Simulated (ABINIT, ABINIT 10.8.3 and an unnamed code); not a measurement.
# Do two plane-wave codes agree on Rb2H6Pt (Fm-3m)?

At matched settings, how closely do two programs agree for Rb2H6Pt (Fm-3m)?

Method: LDA and many-body steps on it, plane waves, in ABINIT 10.8.3 and the unnamed code.

## 1. Starting point

The structure is cubic, space group Fm-3m (No. 225). Conventional cell: a = 8.522 Å, b = 8.522 Å, c = 8.522 Å, α = 90.00°, β = 90.00°, γ = 90.00°. Nearest to Rb lie 12 H at 3.05 Å. Nearest to H lie 1 Pt at 1.64 Å and 4 H at 2.32 Å and 4 Rb at 3.05 Å. Pt has 6 H at 1.64 Å nearest. Farther neighbours are not listed.

The cell and positions are those that the Materials Project relaxed with its own functionals (PBE, PBE+U or r2SCAN), kept fixed. Spin-orbit coupling is left out unless a step names it.

## 2. Empty states on the mesh, 2×2×2 mesh, 298 bands

This step: ABINIT 10.8.3; DFT, LDA, plane waves, norm-conserving pseudopotentials.

The sums over transitions need many empty states on a uniform mesh; this step solves for them.

Input file run.abi:

```
acell 3*1.0 Angstrom
rprim 
  0.000000000000 4.260795920000 4.260795920000
  4.260795920000 0.000000000000 4.260795920000
  4.260795920000 4.260795920000 0.000000000000
ntypat 3
znucl 37 1 78
natom 9
typat 1 1 2 2 2 2 2 2 3
xred 
  0.750000000000 0.750000000000 0.750000000000
  0.250000000000 0.250000000000 0.250000000000
  0.807305340000 0.807305340000 0.192694660000
  0.192694660000 0.807305340000 0.192694660000
  0.807305340000 0.192694660000 0.192694660000
  0.192694660000 0.192694660000 0.807305340000
  0.807305340000 0.192694660000 0.807305340000
  0.192694660000 0.807305340000 0.807305340000
  0.000000000000 0.000000000000 0.000000000000
pp_dirpath "pseudos"
pseudos "Rb.upf, H.upf, Pt.upf"
ecut 34
ngkpt 2 2 2
nshiftk 1
shiftk 0 0 0
kptopt 1
chksymbreak 0
iscf -2
irdden 1
istwfk *1
nband 298
nbdbuf 26
tolwfr 1e-09
nstep 60
prtvol 0
indata_prefix "in"
outdata_prefix "out"
tmpdata_prefix "tmp"
```

Run with:

```sh
$ OMP_NUM_THREADS=1 mpirun -n 4 abinit run.abi > log
```

Numbers of over 12 decimals in the logs are rounded to 6 here.

The log of the run:

```text
.Version 10.8.3 of ABINIT. v10.8.2 released Aug 2026.

 Symmetries : space group Fm -3 m (#225); Bravais cF (face-center cubic)
[... echo of the input left out ...]
== DATASET  1 ==================================================================
-   mpi_nproc: 4, omp_nthreads: 1 (-1 if OMP is not activated)
-    --> not optimal distribution: autoparal keyword recommended in input file <--

--- !DatasetInfo
iteration_state: {dtset: 1, }
dimensions: {natom: 9, nkpt: 3, mband: 298, nsppol: 1, nspinor: 1, nspden: 1, mpw: 9922, }
cutoff_energies: {ecut:  34.0, pawecutdg:  -1.0, }
[...]
2.82418    2.86411    2.86411    2.86411    2.86708    2.86708    2.86708    2.89614
   2.89615    2.89617    2.90561    2.90565    2.90809    2.90813    2.90821    2.92290
   2.95197    2.95789
 prteigrs : prtvol=0 or 1, do not print more k-points.

== END DATASET(S) ==============================================================
================================================================================

 -outvars: echo values of variables after computation  --------
            nband         298
             nkpt           3
          spgroup         225
 [... the other variables as echoed above ...]

 Calculation completed.
```

Elapsed: 3.1 min, on 4 MPI ranks of Arm Neoverse V2, shared host; peak memory 0.55 GiB; 12 min of CPU time.

This step gave:

| Item | Value |
| --- | --- |
| gap | 3.783 eV |
| k of the valence top | 0.5, 0.5, 0 |
| k of the conduction bottom | 0.5, 0.5, 0 |
| least direct gap | 3.783 eV |
| k points computed | 3 |
| lowest point of the top converged band, above the valence top | 76.8463 eV |

On this mesh the gap is 3.783 eV.

The density comes from a self-consistent run that is not shown.

## 3. Screening, 2×2×2 mesh, 123 bands, screening to 114.3 eV

The RPA dielectric matrix is built and inverted for each q.

This step: RPA screening on LDA, plane waves, norm-conserving pseudopotentials.

run.abi: that of step 2 with these lines changed.

```diff
@@ -27,10 +27,11 @@
 chksymbreak 0
-iscf -2
-irdden 1
 istwfk *1
-nband 298
-nbdbuf 26
-tolwfr 1e-09
-nstep 60
-prtvol 0
+occopt 1
+irdwfk 1
+optdriver 3
+nband 123
+ecuteps 4.2
+inclvkb 2
+awtr 1
+symchi 1
 indata_prefix "in"
```

The log of the run:

```text
.Version 10.8.3 of ABINIT. v10.8.2 released Aug 2026.

 Symmetries : space group Fm -3 m (#225); Bravais cF (face-center cubic)
[... echo of the input left out ...]
== DATASET  1 ==================================================================
-   mpi_nproc: 4, omp_nthreads: 1 (-1 if OMP is not activated)

--- !DatasetInfo
iteration_state: {dtset: 1, }
dimensions: {natom: 9, nkpt: 3, mband: 123, nsppol: 1, nspinor: 1, nspden: 1, mpw: 9922, }
cutoff_energies: {ecut:  34.0, pawecutdg:  -1.0, }
electrons: {nelect:   4.20000000E+01, charge:   0.00000000E+00, occopt:   1.00000000E+00, tsmear:   1.00000000E-02, }

 SCREENING: Calculation of the susceptibility and dielectric matrices

 Based on a program developped by R.W. Godby, V. Olevano, G. Onida, and L. Reining.
 Incorporated in ABINIT by V. Olevano, G.-M. Rignanese, and M. Torrent.
.Using double precision arithmetic ; gwpc =  8

[... cell and pseudopotentials left out ...]
--------------------------------------------------------------------------------

 ==== K-mesh for the wavefunctions ====
 Number of points in the irreducible wedge :     3
[... list of points left out ...]
 Together with 48 symmetry operations and time-reversal symmetry
 yields     8 points in the full Brillouin Zone.

 ==== Q-mesh for the screening function ====
 Number of points in the irreducible wedge :     3
[... list of points left out ...]
 Together with 48 symmetry operations and time-reversal symmetry
 yields     8 points in the full Brillouin Zone.

 setmesh: FFT mesh size selected  =    40x   40x   40
          total number of points  =        64000

 vcoul_init : cutoff-mode = AUXILIARY_FUNCTION
 q-points for optical limit:   1
     1)      0.000010    0.000020    0.000030

- screening: taking advantage of time-reversal symmetry
- Maximum band index for partially occupied states nbvw = 21
- Remaining bands to be divided among processors   nbcw = 102
- Number of bands treated by each node ~25

 Number of electrons calculated from density =   42.0000; Expected =   42.0000
 average of density, n =  0.040230
 r_s =    1.8105
 omega_plasma =   19.3478 [eV]

 calculating chi0 at frequencies [eV] :
  1    0.000000E+00    0.000000E+00
  2    0.000000E+00    1.934777E+01

--------------------------------------------------------------------------------
  q-point number  1        q = ( 0.000000, 0.000000, 0.000000) [r.l.u.]
--------------------------------------------------------------------------------
[... chi0 elements left out ...]
 For q-point:  0.000010 0.000020 0.000030
  dielectric constant =   2.8065
  dielectric constant without local fields =   3.6238

  Average fulfillment of the sum rule on Im[epsilon] for q-point    1 :     63.81  [%]
[... wings left out ...]
  q-point number  2        q = ( 0.500000, 0.000000, 0.000000) [r.l.u.]
--------------------------------------------------------------------------------
[... chi0 elements left out ...]
  Average fulfillment of the sum rule on Im[epsilon] for q-point    2 :     70.81  [%]

 [... 1 further q-points ...]
```

Run time: 24 s. Hardware: 4 MPI ranks; peak memory 1.7 GiB; 97 s of CPU time.

This step gave:

| Property | Result |
| --- | --- |
| ε∞ with local fields, on this mesh, along the program's q direction | 2.807 |
| the same without local fields | 3.624 |
| plasma frequency | 19.35 eV |
| plane waves in the screening matrix | 411 |

Local fields lower ε∞ by 23 %. On a Γ-centred mesh this coarse the value itself is usually too large, while a short band sum pulls it down.

## 4. ABINIT, norm-conserving, Godby-Needs plasmon pole

The self-energy is evaluated for the states that the input lists, and the levels follow from it, in one-shot runs by the linearised quasiparticle equation.

This step: G0W0 on LDA, plane waves, norm-conserving pseudopotentials.

run.abi: that of step 3 with these lines changed.

```diff
@@ -30,8 +30,17 @@
 irdwfk 1
-optdriver 3
+optdriver 4
 nband 123
+gwcalctyp 0
+ecutsigx 34
+symsigma 1
+nkptgw 2
+kptgw 
+  0.5000000000 0.5000000000 0.0000000000
+  0.0000000000 0.0000000000 0.0000000000
+bdgw 
+  20 23
+  19 24
 ecuteps 4.2
-inclvkb 2
-awtr 1
-symchi 1
+irdscr 1
+ppmodel 1
 indata_prefix "in"
```

The log of the run:

```text
.Version 10.8.3 of ABINIT. v10.8.2 released Aug 2026.

 Symmetries : space group Fm -3 m (#225); Bravais cF (face-center cubic)
[... echo of the input left out ...]
== DATASET  1 ==================================================================
-   mpi_nproc: 4, omp_nthreads: 1 (-1 if OMP is not activated)

--- !DatasetInfo
iteration_state: {dtset: 1, }
dimensions: {natom: 9, nkpt: 3, mband: 123, nsppol: 1, nspinor: 1, nspden: 1, mpw: 9922, }
cutoff_energies: {ecut:  34.0, pawecutdg:  -1.0, }
electrons: {nelect:   4.20000000E+01, charge:   0.00000000E+00, occopt:   1.00000000E+00, tsmear:   1.00000000E-02, }

 SIGMA: Calculation of the GW corrections

 Based on a program developped by R.W. Godby, V. Olevano, G. Onida, and L. Reining.
 Incorporated in ABINIT by V. Olevano, G.-M. Rignanese, and M. Torrent.
.Using double precision arithmetic ; gwpc =  8

[... cell and pseudopotentials left out ...]
--------------------------------------------------------------------------------

 ==== K-mesh for the wavefunctions ====
 Number of points in the irreducible wedge :     3
[... list of points left out ...]
 Together with 48 symmetry operations and time-reversal symmetry
 yields     8 points in the full Brillouin Zone.

 ==== Q-mesh for screening function ====
 Number of points in the irreducible wedge :     3
[... list of points left out ...]
 Together with 48 symmetry operations and time-reversal symmetry
 yields     8 points in the full Brillouin Zone.

 vcoul_init : cutoff-mode = AUXILIARY_FUNCTION
 q-points for optical limit:   1
     1)      0.000010    0.000020    0.000030
 setmesh: FFT mesh size selected  =    60x   60x   60
          total number of points  =       216000

 Number of electrons calculated from density =   42.0000; Expected =   42.0000
 average of density, n =  0.040230
 r_s =    1.8105
 omega_plasma =   19.3478 [eV]

 === KS Band Gaps ===
  >>>> For spin  1
   Minimum direct gap =   3.7827 [eV], located at k-point      :   0.5000  0.5000  0.0000
   Fundamental gap    =   3.7827 [eV], Top of valence bands at :   0.5000  0.5000  0.0000
                                       Bottom of conduction at :   0.5000  0.5000  0.0000
 SIGMA fundamental parameters:
 PLASMON POLE MODEL  1
 number of plane-waves for SigmaX                 9841
 number of plane-waves for SigmaC and W            411
 number of plane-waves for wavefunctions          9841
 number of bands                                   123
 number of independent spin polarizations            1
 number of spinorial components                      1
 number of k-points in IBZ                           3
 number of q-points in IBZ                           3
 number of symmetry operations                      48
 number of k-points in BZ                            8
 number of q-points in BZ                            8
 number of frequencies for dSigma/dE                 9
 frequency step for dSigma/dE [eV]                0.25
 number of omega for Sigma on real axis              0
 max omega for Sigma on real axis  [eV]           0.00
 zcut for avoiding poles [eV]                     0.10

 EPSILON^-1 parameters (SCR file):
 dimension of the eps^-1 matrix on file            411
 dimension of the eps^-1 matrix used               411
 number of plane-waves for wavefunctions          9841
 number of bands                                   123
 number of q-points in IBZ                           3
 number of frequencies                               2
 number of real frequencies                          1
 number of imag frequencies                          1

 matrix elements of self-energy operator (all in [eV])

 Perturbative Calculation

--- !SelfEnergy_ee
iteration_state: {dtset: 1, }
kpoint     : [   0.500,    0.500,    0.000, ]
spin       : 1
KS_gap     :    3.783
QP_gap     :    6.099
Delta_QP_KS:    2.317
data: !SigmaeeData |
     Band     E0 <VxcDFT>   SigX SigC(E0)      Z dSigC/dE  Sig(E)    E-E0       E
       20  -0.977 -11.611 -14.610   1.813   0.823  -0.215 -12.587  -0.976  -1.954
       21  -0.977 -11.611 -14.610   1.813   0.823  -0.215 -12.587  -0.976  -1.954
       22   2.806  -9.494  -5.780  -2.150   0.857  -0.166  -8.154   1.340   4.146
       23   5.048  -8.812  -4.315  -2.669   0.859  -0.164  -7.241   1.570   6.619

--- !SelfEnergy_ee
iteration_state: {dtset: 1, }
kpoint     : [   0.000,    0.000,    0.000, ]
spin       : 1
KS_gap     :    4.861
QP_gap     :    7.072
Delta_QP_KS:    2.211
data: !SigmaeeData |
     Band     E0 <VxcDFT>   SigX SigC(E0)      Z dSigC/dE  Sig(E)    E-E0       E
       19  -1.289 -11.114 -14.098   1.793   0.823  -0.214 -12.095  -0.981  -2.269
       20  -1.289 -11.114 -14.098   1.793   0.823  -0.214 -12.095  -0.981  -2.269
       21  -1.289 -11.114 -14.098   1.793   0.823  -0.214 -12.095  -0.981  -2.269
       22   3.572  -7.278  -3.167  -2.691   0.866  -0.155  -6.047   1.230   4.802
       23   4.515 -11.621  -7.111  -2.353   0.848  -0.179  -9.792   1.829   6.344
       24   4.515 -11.621  -7.111  -2.353   0.848  -0.179  -9.792   1.829   6.344

== END DATASET(S) ==============================================================
================================================================================

 -outvars: echo values of variables after computation  --------
           etotal      0.0000000000E+00
            nband         123
             nkpt           3
          spgroup         225
 [... the other variables as echoed above ...]

 Calculation completed.
```

The job ended after 12 s (4 MPI ranks; peak memory 1.2 GiB; 46 s of CPU time).

Numbers from this step:

* G0W0 gap on the points computed: 6.1 eV
* starting gap on the mesh: 3.783 eV
* k of the valence top: 0.5, 0.5, 0
* k of the conduction bottom: 0.5, 0.5, 0
* Z at the valence top: 0.823
* Z at the conduction bottom: 0.857
* least direct G0W0 gap on the computed points: 6.1 eV

The gap on the mesh goes from 3.78 eV to 6.10 eV, a correction of +2.32 eV.

## 5. Screening, 2×2×2 mesh, 123 bands, screening to 114.3 eV

This step: RPA screening on LDA, plane waves, norm-conserving pseudopotentials.

run.abi: that of step 4 with these lines changed.

```diff
@@ -30,17 +30,14 @@
 irdwfk 1
-optdriver 4
+optdriver 3
 nband 123
-gwcalctyp 0
-ecutsigx 34
-symsigma 1
-nkptgw 2
-kptgw 
-  0.5000000000 0.5000000000 0.0000000000
-  0.0000000000 0.0000000000 0.0000000000
-bdgw 
-  20 23
-  19 24
 ecuteps 4.2
-irdscr 1
-ppmodel 1
+inclvkb 2
+awtr 1
+symchi 1
+gwcalctyp 2
+nfreqre 16
+freqremax 40 eV
+nfreqim 8
+spmeth 1
+nomegasf 120
 indata_prefix "in"
```

The log of the run:

```text
.Version 10.8.3 of ABINIT. v10.8.2 released Aug 2026.

 Symmetries : space group Fm -3 m (#225); Bravais cF (face-center cubic)
[... echo of the input left out ...]
== DATASET  1 ==================================================================
-   mpi_nproc: 4, omp_nthreads: 1 (-1 if OMP is not activated)

--- !DatasetInfo
iteration_state: {dtset: 1, }
dimensions: {natom: 9, nkpt: 3, mband: 123, nsppol: 1, nspinor: 1, nspden: 1, mpw: 9922, }
cutoff_energies: {ecut:  34.0, pawecutdg:  -1.0, }
electrons: {nelect:   4.20000000E+01, charge:   0.00000000E+00, occopt:   1.00000000E+00, tsmear:   1.00000000E-02, }

 SCREENING: Calculation of the susceptibility and dielectric matrices

 Based on a program developped by R.W. Godby, V. Olevano, G. Onida, and L. Reining.
 Incorporated in ABINIT by V. Olevano, G.-M. Rignanese, and M. Torrent.
.Using double precision arithmetic ; gwpc =  8

[... cell and pseudopotentials left out ...]
--------------------------------------------------------------------------------

 ==== K-mesh for the wavefunctions ====
 Number of points in the irreducible wedge :     3
[... list of points left out ...]
 Together with 48 symmetry operations and time-reversal symmetry
 yields     8 points in the full Brillouin Zone.

 ==== Q-mesh for the screening function ====
 Number of points in the irreducible wedge :     3
[... list of points left out ...]
 Together with 48 symmetry operations and time-reversal symmetry
 yields     8 points in the full Brillouin Zone.

 setmesh: FFT mesh size selected  =    40x   40x   40
          total number of points  =        64000

 vcoul_init : cutoff-mode = AUXILIARY_FUNCTION
 q-points for optical limit:   1
     1)      0.000010    0.000020    0.000030

- screening: taking advantage of time-reversal symmetry
- Maximum band index for partially occupied states nbvw = 21
- Remaining bands to be divided among processors   nbcw = 102
- Number of bands treated by each node ~25

 Number of electrons calculated from density =   42.0000; Expected =   42.0000
 average of density, n =  0.040230
 r_s =    1.8105
 omega_plasma =   19.3478 [eV]

 calculating chi0 at frequencies [eV] :
  1    0.000000E+00    0.000000E+00
  2    2.666667E+00    0.000000E+00
  3    5.333333E+00    0.000000E+00
[...]
23    0.000000E+00    4.927540E+01
 24    0.000000E+00    6.938029E+01

--------------------------------------------------------------------------------
  q-point number  1        q = ( 0.000000, 0.000000, 0.000000) [r.l.u.]
--------------------------------------------------------------------------------
[... chi0 elements left out ...]
  [... further frequencies ...]

 No. of calculated frequencies >  15, stop printing
 For q-point:  0.000010 0.000020 0.000030
  dielectric constant =   2.8264
  dielectric constant without local fields =   3.6605

  Average fulfillment of the sum rule on Im[epsilon] for q-point    1 :     63.82  [%]
[... wings left out ...]
  q-point number  2        q = ( 0.500000, 0.000000, 0.000000) [r.l.u.]
--------------------------------------------------------------------------------
[... chi0 elements left out ...]
  [... further frequencies ...]

 No. of calculated frequencies >  15, stop printing
  Average fulfillment of the sum rule on Im[epsilon] for q-point    2 :     70.82  [%]

 [... 1 further q-points ...]
```

Wall time 33 s (4 MPI ranks); peak memory 2.9 GiB.

This step gave:

```
ε∞ with local fields, on this mesh, along the program's q direction : 2.826
the same without local fields                                       : 3.660
plasma frequency                                                    : 19.35 eV
plane waves in the screening matrix                                 : 411
```

(Part 1 of 3 ends here.)

[Paths, hosts, dates, memory and timing lines, banners, echoed tables and standing remarks are left out of the program output.]

[Logs are printed without paths, hosts, clocks, repeated set-up lines and the standing remarks that a program may print on its own settings, such as how far it seeks lower states.]

[Runs of the session that timed out or met a known fault of the program may be left out.]

[Hosts, paths, dates, database ids (printed as entryN), source tags and the programs' standing remarks are cut or masked in the printed files.]

[G0W0 gaps are taken among the corrected bands and points alone; a level outside them can change the order at an edge.]

[Where the unnamed code stands beside ABINIT at settings called matched, ABINIT's density can come from a denser mesh and the files from another edition; pairs whose starting gaps differed by over 0.03 eV were left out, so agreement reads better than it is.]
